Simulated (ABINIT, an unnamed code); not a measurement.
# Ho (P6_3/mmc): electron-phonon coupling, part 6 of 6

Wanted: the coupling constant λ of Ho (P6_3/mmc) at ambient pressure.

ABINIT 10.8.3; DFT PBE, scalar-relativistic, plane waves, PseudoDojo norm-conserving, 4f in core pseudopotentials.

So far, electron-phonon coupling constant: step 10 (electron-phonon sums) 0.827; step 11 (integration Gaussian, broadening 0.005 Ha) 0.647; step 12 (integration Gaussian, broadening 0.01 Ha) 0.517. Also logarithmic mean frequency weighted by the coupling (K): step 10 106; step 11 102; step 12 103.

**14. A second program**

A second program on the same cell, potentials, cutoff and meshes tests the implementation of the phonon response, not its convergence. Its couplings are summed in its own way.

This step: DFT PBE, scalar-relativistic, plane waves, norm-conserving pseudopotentials, 4f in core (unnamed code).

Input file input.yaml:

```yaml
crystal:
  lattice:
    - [3.5836218716, 0.0, 0.0]
    - [-1.7918109358, 3.1035075784, 0.0]
    - [0.0, 0.0, 5.5988683853]
  atoms:
    - { symbol: Ho, position: [0.3333333333, 0.6666666667, 0.25] }
    - { symbol: Ho, position: [0.6666666667, 0.3333333333, 0.75] }
kpoints:
  mp_grid: { grid: [12, 12, 6] }
hamiltonian:
  xc: pbe
  pseudopotentials:
    kind: nc
    paw: { Ho: "pseudopotentials/pbe/nc/lanthanide_3plus/Ho.nc.paw" }
    accuracy: standard
scf:
  occupations: { method: gaussian, width: 0.27211 }
output:
  eigenvalues: true
basis:
  ecutwfc: 571.439
phonons:
  method: dfpt
  qmesh: [4, 4, 2]
  temperatures: { t_max: 1000, t_step: 50 }
  qpath:
    path:
      - [[0.0, 0.0, 0.0], [0.5, 0.0, 0.0], [0.33333333, 0.33333333, 0.0], [0.0, 0.0, 0.0], [0.0, 0.0, 0.5], [0.5, 0.0, 0.5], [0.33333333, 0.33333333, 0.5], [0.0, 0.0, 0.5]]
      - [[0.5, 0.0, 0.5], [0.5, 0.0, 0.0]]
      - [[0.33333333, 0.33333333, 0.5], [0.33333333, 0.33333333, 0.0]]
    npoints: 10
  electrical_resistivity: { temperatures: [77, 300], mesh: [24, 24, 12] }
```

Run with:

```bash
> dft run input.yaml --threads 16 --pin off --max-ram 32768MiB --backend cpu --events-out ev --progress --plain --runs-dir out
```

Numbers of over 12 decimals in the logs are rounded to 6 here.

Output:

```text
Warning: basis.ecutwfc = 571.439 eV is below the records' recommended 680.284656 eV, and the density's cutoff is lower with it unless basis.ecutrho_ratio is high enough to keep the records' density cutoff: compare with a run at a higher cutoff
Engine: dft, aarch64-unknown-linux-gnu
Pseudopotentials: kind: nc
Pseudopotential: Ho, nc, valence charge 11, recommended cutoff 680.284656 eV (normal), <dir>
Functional definition: PBE
  parameter kappa = 0.804
  parameter beta = 0.066725
  exchange = pbe_x(kappa = kappa, mu = beta*pi^2/3)
  correlation = pbe_c(beta = beta)
Crystal: 2 atoms, lattice volume = 62.269 Å³
Basis set: ecut = 571.439 eV, 1911 PW (Γ), exchange–correlation on 60×60×96 points (8 copies of the dense FFT grid, shifted against one another)
Bands: 15, of which v1, the nominal top of the filled ones, is band 11 counted from 1 (10 counted from 0)
Symmetry: 24 space group operations
k-points: 76 of 864
Non-local potential: Ho, projectors of the file, l = 0: 2, l = 1: 2, l = 2: 2, l = 3: 1
Initial density: superposition of atomic densities (chi_scale 0.1, normalization cell)
Initial wavefunctions: pseudopotential atomic-orbital guess
Functional: x = pbe(κ = 0.804, μ = 0.219515), c = pbe(β = 0.066725)
SCF iter   1: F=—  HF=-2402.839606 eV  |F-HF|=—  |Δ(HF+E_count)|=         —  Δρ=1.27e-2  dr2=1.46e-1  ethr=3.10e-3  ⟨swp⟩=4.7  Hψ=4931  notcnv=0
preconditioner: auto → Kerker (q_TF=auto, 2.294 Å⁻¹)  [metal: Δε(μ)=0.006 eV  Ē_g=2.899 eV  σ=0.272 eV  W_gap=0.01  n_scr=10 (ndim 8)  ℏωp=11.5 eV  f_vac=0.000  D(μ)=3.40/eV (n_scr^D=34)]
SCF iter   2: F=—  HF=-2402.819625 eV  |F-HF|=—  |Δ(HF+E_count)|=   2.00e-2  Δρ=8.44e-3  dr2=6.41e-2  ethr=6.65e-4  ⟨swp⟩=2.1  Hψ=2116  notcnv=0
SCF iter   3: F=—  HF=-2402.808345 eV  |F-HF|=—  |Δ(HF+E_count)|=   1.13e-2  Δρ=9.80e-4  dr2=4.63e-4  ethr=2.91e-4  ⟨swp⟩=2.6  Hψ=1974  notcnv=0
SCF iter   4: F=—  HF=-2402.808212 eV  |F-HF|=—  |Δ(HF+E_count)|=   1.32e-4  Δρ=1.16e-4  dr2=7.92e-6  ethr=2.10e-6  ⟨swp⟩=2.4  Hψ=1985  notcnv=0
SCF iter   5: F=—  HF=-2402.808216 eV  |F-HF|=—  |Δ(HF+E_count)|=   3.29e-6  Δρ=3.19e-5  dr2=5.14e-7  ethr=3.60e-8  ⟨swp⟩=2.3  Hψ=1840  notcnv=0
SCF iter   6: F=—  HF=-2402.808216 eV  |F-HF|=—  |Δ(HF+E_count)|=   8.03e-7  Δρ=4.94e-6  dr2=9.22e-9  ethr=2.33e-9  ⟨swp⟩=2.4  Hψ=1928  notcnv=0
SCF iter   7: F=—  HF=-2402.808216 eV  |F-HF|=—  |Δ(HF+E_count)|=  7.54e-10  Δρ=7.55e-7  dr2=2.99e-10  ethr=4.19e-11  ⟨swp⟩=2.4  Hψ=2097  notcnv=0
SCF iter   8: F=-2402.808216 eV  HF=-2402.808216 eV  |F-HF|=5.00e-12  |Δ(HF+E_count)|=  7.87e-11  Δρ=1.47e-7  dr2=9.82e-12  ethr=1.00e-12  ⟨swp⟩=7.2  Hψ=8278  notcnv=0
SCF 1 converged in 8 iterations: F = -2402.808216 eV  dr2 = 9.82e-12
NSCF: frozen V_eff on 76 k-points
NSCF: frozen V_eff on 172 k-points
DFPT response loops at q = (0, 0, 0) (fractional): preconditioner auto → Kerker (q_TF=auto, 2.294 Å⁻¹) (partly filled bands, converged f_vac=0.000); β = 1.00, the filter's whole step (`scf.mixing.beta` (0.50) is not read by the response loops under this deck's `scf.mixing.preconditioner`; to damp them name `kerker` or `kerker_dos`, under which they read `scf.mixing.beta`, and type it under 1.00, their step now; both keys bind the ground state too); Broyden in place of MSR1
NSCF: frozen V_eff on 344 k-points
DFPT response loops at q = (0, 0, -0.5) (fractional): mixed as the last ones told, above
NSCF: frozen V_eff on 624 k-points
DFPT response loops at q = (0, 0.25, 0) (fractional): mixed as the last ones told, above
NSCF: frozen V_eff on 624 k-points
DFPT response loops at q = (0, 0.25, -0.5) (fractional): mixed as the last ones told, above
NSCF: frozen V_eff on 344 k-points
DFPT response loops at q = (0, -0.5, 0) (fractional): mixed as the last ones told, above
NSCF: frozen V_eff on 344 k-points
DFPT response loops at q = (0, -0.5, -0.5) (fractional): mixed as the last ones told, above
NSCF: frozen V_eff on 1152 k-points
DFPT response loops at q = (0.25, 0.25, 0) (fractional): mixed as the last ones told, above
NSCF: frozen V_eff on 1152 k-points
DFPT response loops at q = (0.25, 0.25, -0.5) (fractional): mixed as the last ones told, above
SCF iter   1: F=—  HF=-2402.839606 eV  |F-HF|=—  |Δ(HF+E_count)|=         —  Δρ=1.27e-2  dr2=1.46e-1  ethr=3.10e-3  ⟨swp⟩=4.7  Hψ=4931  notcnv=0
SCF iter   2: F=—  HF=-2402.819625 eV  |F-HF|=—  |Δ(HF+E_count)|=   2.00e-2  Δρ=8.44e-3  dr2=6.41e-2  ethr=6.65e-4  ⟨swp⟩=2.1  Hψ=2116  notcnv=0
SCF iter   3: F=—  HF=-2402.808345 eV  |F-HF|=—  |Δ(HF+E_count)|=   1.13e-2  Δρ=9.80e-4  dr2=4.63e-4  ethr=2.91e-4  ⟨swp⟩=2.6  Hψ=1974  notcnv=0
SCF iter   4: F=—  HF=-2402.808212 eV  |F-HF|=—  |Δ(HF+E_count)|=   1.32e-4  Δρ=1.16e-4  dr2=7.92e-6  ethr=2.10e-6  ⟨swp⟩=2.4  Hψ=1985  notcnv=0
SCF iter   5: F=—  HF=-2402.808216 eV  |F-HF|=—  |Δ(HF+E_count)|=   3.29e-6  Δρ=3.19e-5  dr2=5.14e-7  ethr=3.60e-8  ⟨swp⟩=2.3  Hψ=1840  notcnv=0
SCF iter   6: F=—  HF=-2402.808216 eV  |F-HF|=—  |Δ(HF+E_count)|=   8.03e-7  Δρ=4.94e-6  dr2=9.22e-9  ethr=2.33e-9  ⟨swp⟩=2.4  Hψ=1928  notcnv=0
SCF iter   7: F=—  HF=-2402.808216 eV  |F-HF|=—  |Δ(HF+E_count)|=  7.54e-10  Δρ=7.55e-7  dr2=2.99e-10  ethr=4.19e-11  ⟨swp⟩=2.4  Hψ=2097  notcnv=0
SCF iter   8: F=-2402.808216 eV  HF=-2402.808216 eV  |F-HF|=4.55e-12  |Δ(HF+E_count)|=  7.82e-11  Δρ=1.47e-7  dr2=9.77e-12  ethr=1.00e-12  ⟨swp⟩=2.4  Hψ=4225  notcnv=0
SCF 2 converged in 8 iterations: F = -2402.808216 eV  dr2 = 9.77e-12
NSCF: frozen V_eff on 76 k-points
NSCF: frozen V_eff on 76 k-points
[...]
SCF converged after 8 iterations
Free energy (F): -2402.808216 eV
Harris-Foulkes:  -2402.808216 eV  (|F-HF|=5.00e-12)
Internal energy: -2402.681277 eV  (E = F + TS)
E sigma→0 (E₀):  -2402.744746 eV
Entropy (-TS):   -0.126940 eV (-63.470 meV/atom)
Fermi energy:    10.196164 eV
--- Per-component energies (eV) ---
  E_band       = -267.886127
  E_kinetic    = 589.875153
  E_local      = -1159.562464  (includes V_loc(G=0)·N_el)
  E_nonlocal   = 28.613545
  E_hartree    = 340.043631
  E_xc         = -602.500227
  E_vxc        = -406.899692  (∫ρ·V_xc dr)
  E_ewald      = -1599.150914
  E_smearing   = -0.126940  (= −TS)
  E_closure    = 0.000000  (closes the sum)
  Σ components = -2402.808216   (vs F -2402.808216, Δ=0.00e0)
--- Band table (eV; the first three rows and the last of 76) ---
  k-point 0: bands = [... 7 lower, -13.4387, 4.9110, 8.0036, 11.3361, 12.0876, 12.0876, 12.4825, 12.8019]
  k-point 1: bands = [... 7 lower, -13.4846, 5.1159, 7.8638, 11.1347, 11.9784, 11.9784, 12.2801, 12.6228]
  k-point 2: bands = [... 7 lower, -13.5037, 5.6926, 7.3479, 10.9763, 11.7801, 11.8912, 11.8912, 12.2716]
  k-point 75: bands = [... 7 lower, -13.5548, 9.6282, 9.6282, 9.7933, 9.7933, 10.7189, 10.7189, 13.2538]
--- Phonons (Γ-DFPT): 2 representative perturbations + reference (Σ response iterations 8) ---
  ASR residual: 1.316e-4 → 0.000e0 eV/Å²; symmetrization residual: 2.842e-14 eV/Å²
  ASR residual per site (eV/Å²): 1.32e-4 1.32e-4
  Γ frequencies (cm⁻¹): 0.00 0.00 0.00 65.34 65.34 110.88
--- Phonons (arbitrary-q DFPT): 8 irreducible q on the 4×4×2 mesh ---
  q = [0.0000, 0.0000, 0.0000] (star 1, of the zone-centre solve; hermiticity 1.52e-14, symmetrization 7.74e-15): -0.00 -0.00 0.00 65.34 65.34 110.88
  q = [0.0000, 0.0000, -0.5000] (star 1, 2 solved perturbations in 248 linear systems a pass and spin channel, the states on 172 of 864 k-point pairs; hermiticity 1.25e-12, symmetrization 6.27e-13): 47.60 47.60 47.60 47.60 81.98 81.98
  q = [0.0000, 0.2500, 0.0000] (star 6, 3 solved perturbations on 312 of 864 k-point pairs; hermiticity 1.87e-8, symmetrization 2.01e-14): 42.24 43.38 69.59 79.78 88.01 110.39
  q = [0.0000, 0.2500, -0.5000] (star 6, 3 solved perturbations on 312 of 864 k-point pairs; hermiticity 2.84e-8, symmetrization 5.89e-14): 63.49 63.49 63.64 63.64 94.36 94.36
  q = [0.0000, -0.5000, 0.0000] (star 3, 3 solved perturbations on 172 of 864 k-point pairs; hermiticity 3.22e-13, symmetrization 1.90e-14): 56.07 65.52 89.84 99.84 101.91 102.20
  q = [0.0000, -0.5000, -0.5000] (star 3, 3 solved perturbations on 172 of 864 k-point pairs; hermiticity 1.22e-8, symmetrization 2.13e-14): 67.15 67.15 76.39 76.39 100.87 100.87
  q = [0.2500, 0.2500, 0.0000] (star 6, 2 solved perturbations in 888 linear systems a pass and spin channel, the states on 576 of 864 k-point pairs; hermiticity 3.47e-9, symmetrization 2.53e-14): 67.25 70.95 77.56 96.29 97.77 99.37
  q = [0.2500, 0.2500, -0.5000] (star 6, 2 solved perturbations in 888 linear systems a pass and spin channel, the states on 576 of 864 k-point pairs; hermiticity 1.24e-8, symmetrization 1.67e-12): 53.56 53.56 89.19 89.19 102.34 102.34
  sum rule: each row above includes the acoustic sum rule's correction from the zone centre's row sums; it moved no ω² by more than (0.47 cm⁻¹)²
  mesh force constants: q→R imaginary residual 2.38e-18; ASR residual 1.316e-4 → 0.000e0 eV/Å²; symmetrization residual 2.665e-15 eV/Å²
  interpolated dispersion: 93 rows × 6 modes
  density of states and harmonic sums: on the 20×20×12 q-mesh, interpolated from the force constants of a 4×4×2 supercell (no non-analytic term)
  largest difference from the sums on the solved wave vectors: F 2.92e-2 eV, S 3.73e-5 and C_V 8.02e-6 eV/K
  zero-point energy: 0.028882 eV/cell   skipped modes (ω ≤ 0): 3   left out of the sums: 1.04e-4 of the cell's modes: C_V's classical limit lies that fraction below 3 k_B per atom; for a crystal, a wire or a layer, F and S can be off by more, and a phonons.interpolated_qmesh denser along its periods is the remedy for the sampling
--- Electrical resistivity: potentials and phonons of a 4×4×2 supercell ---
  scattering by harmonic phonons alone, with no dipole-dipole term; scattering by other electrons, impurities, surfaces and spin disorder is left out, and so is spin–orbit coupling
  the resistivity is that of a variational response, whose dependence on the energy is improved iteratively
  at the Fermi level of each mesh (of a tensor a third of its trace):
           mesh   spin    states/(eV spin)  plasma energy (eV)         λ      λ_tr    ħω_log (meV)
       24×24×12                     1.7450              4.2585    0.6532    0.7192           8.612
        12×12×6                     1.7807              4.1389    0.6570    0.7141           8.557
          6×6×3                     1.6271              3.6694    0.5948    0.7015           8.586
  resistivity on the deck's mesh, µΩ·cm:
     T (K)       trace/3  mesh converged            xx            yy            zz    lowest order   relaxation time
     77.00      1.1280e1              no      1.3609e1      1.3609e1      6.6229e0        1.1778e1          1.0700e1
    300.00      5.2317e1              no      6.2914e1      6.2914e1      3.1121e1        5.3981e1          4.9583e1
  mean free path at 77 K (of a tensor a third of its trace): 11.1 nm by what each carries, 9.88 by the Fermi surface alone
  Hall coefficient in a weak field at 77 K (a third of the trace): -1.084e-10 m³/C (as a tensor it moves by 9.1 % between the two finest meshes); by each state's relaxation time: -9.874e-11 m³/C; by a constant relaxation time: -9.011e-11 m³/C
  mean free path at 300 K (of a tensor a third of its trace): 2.36 nm by what each carries, 2.13 by the Fermi surface alone
  Hall coefficient in a weak field at 300 K (a third of the trace): -9.764e-11 m³/C (as a tensor it moves by 8.7 % between the two finest meshes); by each state's relaxation time: -9.007e-11 m³/C; by a constant relaxation time: -8.744e-11 m³/C
  the resistivity times a path that all electrons share, by the Fermi surface of the deck's mesh alone (a third of the trace): 1.121e-15 Ω·m²
  not converged in the mesh (λ_tr; the resistivity at 77 K by 16.28 %; the resistivity at 300 K by 13.21 %): between neighbouring meshes, the two finest first, λ moves by 0.59 % and 9.47 %, λ_tr by 1.33 % and 5.39 % and the resistivity by up to 16.28 % and 57.49 %; an estimate, no bound, puts it up to 1.1e-7 % above the Boltzmann equation's exact value after up to 4 iterations (at most 30 are made, fewer where the estimate is under 1.0e-6 % of each spin channel's own resistivity)
  vibrations of 32 cells: unjudged by the run; compare a larger repeat
  the changes of the potential over all sites missed a rigid shift's by 0.00 % (the site terms' by 0.00 %)
  at the force constants' own smearing the fine mesh and the k-points of their solves give squared frequencies that differ by 1.1 % of the larger at the most, at (0, 0, 0)
```

Wall time 5.7 min (16 threads of Arm Neoverse N1, shared host); peak memory 4.1 GiB; 85 min of CPU time.

Read from the output:

| Property | Result |
| --- | --- |
| sum-rule residual before enforcement | 1.32e-4 eV/Å² |
| mean frequency | 77.7 cm⁻¹ |
| Debye temperature (second moment) | 149 K |
| logarithmic mean frequency | 74.4 cm⁻¹ |
| electron-phonon coupling constant | 0.6532 |
| logarithmic mean frequency weighted by the coupling | 99.9 K |
| lowest mode on the q mesh (acoustic ones at the zone centre apart) | 42.24 cm⁻¹ |
| vibrational entropy at 300 K | 50.80 J/(mol atoms K) |

The alpha^2 F has structure finer than the step of the table below, so its rows give means over 0.25 meV, whole bins alone (the curve runs from 0.027 to 13.8 meV). Peaks (meV: height): 6.620: 0.556, 10.025: 0.483, 12.187: 0.983, 12.457: 0.645.

Alpha^2 F against phonon energy; means over each step:

```csv
phonon energy (meV),alpha^2 F
0.75,6.9e-5
1.00,2.2e-4
1.25,5.9e-4
1.50,9.8e-4
1.75,0.00142
2.00,0.00198
2.25,0.00260
2.50,0.00332
2.75,0.00421
3.00,0.00541
3.25,0.00686
3.50,0.00893
3.75,0.0117
4.00,0.0152
4.25,0.0200
4.50,0.0257
4.75,0.0329
5.00,0.0413
5.25,0.0513
5.50,0.0636
5.75,0.0795
6.00,0.101
6.25,0.157
6.50,0.443
6.75,0.535
7.00,0.531
7.25,0.497
7.50,0.421
7.75,0.387
8.00,0.362
8.25,0.354
8.50,0.316
8.75,0.289
9.00,0.306
9.25,0.348
9.50,0.370
9.75,0.389
10.00,0.448
10.25,0.378
10.50,0.331
10.75,0.329
11.00,0.331
11.25,0.304
11.50,0.329
11.75,0.336
12.00,0.350
12.25,0.655
12.50,0.590
12.75,0.561
13.00,0.304
13.25,0.172
13.50,0.0705
```

**15. The two compared: ABINIT PseudoDojo and the unnamed code, PseudoDojo**

Worked out from the results:

```yaml
root_mean_square_difference: 0.02 cm⁻¹
largest_difference: 0.04 cm⁻¹
root_mean_square_difference_on_the_path: 0.3 cm⁻¹
largest_difference_on_the_path: 1.7 cm⁻¹
```

The two runs side by side. Further quantities:

```csv
quantity,ABINIT PseudoDojo,"unnamed code, PseudoDojo"
λ,0.827,0.653
ω_log (K),106.2,99.9
```

At the solved wavevectors the largest difference (acoustic modes at Γ apart) is 0.04 % of the highest mode; λ differs by 27 %.

**16. Outcome**

- space group after relaxation: P6_3/mmc
- volume per atom: 31.1 Å³
- highest optical zone-centre mode (no LO-TO term): 110.9 cm⁻¹
- lowest optical zone-centre mode: 65.3 cm⁻¹
- q mesh: 4×4×2
- lowest mode on the q mesh (acoustic ones at the zone centre apart): 42.2 cm⁻¹
- zero-point energy per atom: 14.4 meV
- heat capacity at 300 K: 24.6 J/(mol atoms K)
- vibrational entropy at 300 K: 50.8 J/(mol atoms K)
- electron-phonon coupling constant: 0.827
- logarithmic mean frequency weighted by the coupling: 106.2 K
- density of states at the Fermi level: 3.58 states/eV/cell
- imaginary modes on the q mesh: none
- largest difference from the unnamed code, PseudoDojo: 0.04 cm⁻¹

What this shows: These meshes don't fix the electron-phonon coupling of Ho (P6_3/mmc): λ on the q mesh runs from 0.52 to 0.83 with the way of summing. Ho (P6_3/mmc) is dynamically stable on the 4×4×2 mesh; its spectrum reaches 112 cm⁻¹. At the PBE level the optical modes of Ho (P6_3/mmc) at the zone centre run from 65 to 111 cm⁻¹. The base run prints -0.53 GPa, mostly the error of a finite basis; the relaxation, with a smoothed and higher cutoff, had brought the cell to rest. λ is 0.83 by tetrahedra on the dense mesh and 0.65 by the unnamed code's sums without a broadening; neither is converged in the meshes. ABINIT PseudoDojo and the unnamed code, PseudoDojo agree to 0.04 cm⁻¹ (0.04 % of the highest mode compared) on all solved modes but the acoustic ones at Γ. These are harmonic frequencies at zero temperature: anharmonic shifts and linewidths and thermal expansion are left out. Spin-orbit coupling is left out, which can matter for the heavy elements here. In a metal the frequencies hang on the k mesh and the smearing, most of all near Kohn anomalies. The 4f electrons are frozen in the core as for a trivalent ion, so their moments and any magnetic order are left out. The unnamed code warns that the cutoff lies 16 % under the one recommended for these files; agreement at one cutoff is not convergence.

[Host names and launcher messages were left out of these logs when they were recorded.]

[Logs are printed without paths, hosts, clocks, repeated set-up lines and the standing remarks that a program may print on its own settings, such as how far it seeks lower states.]

[Hosts, paths, dates, database ids (printed as entryN), source tags and the programs' standing remarks are cut or masked in the printed files.]
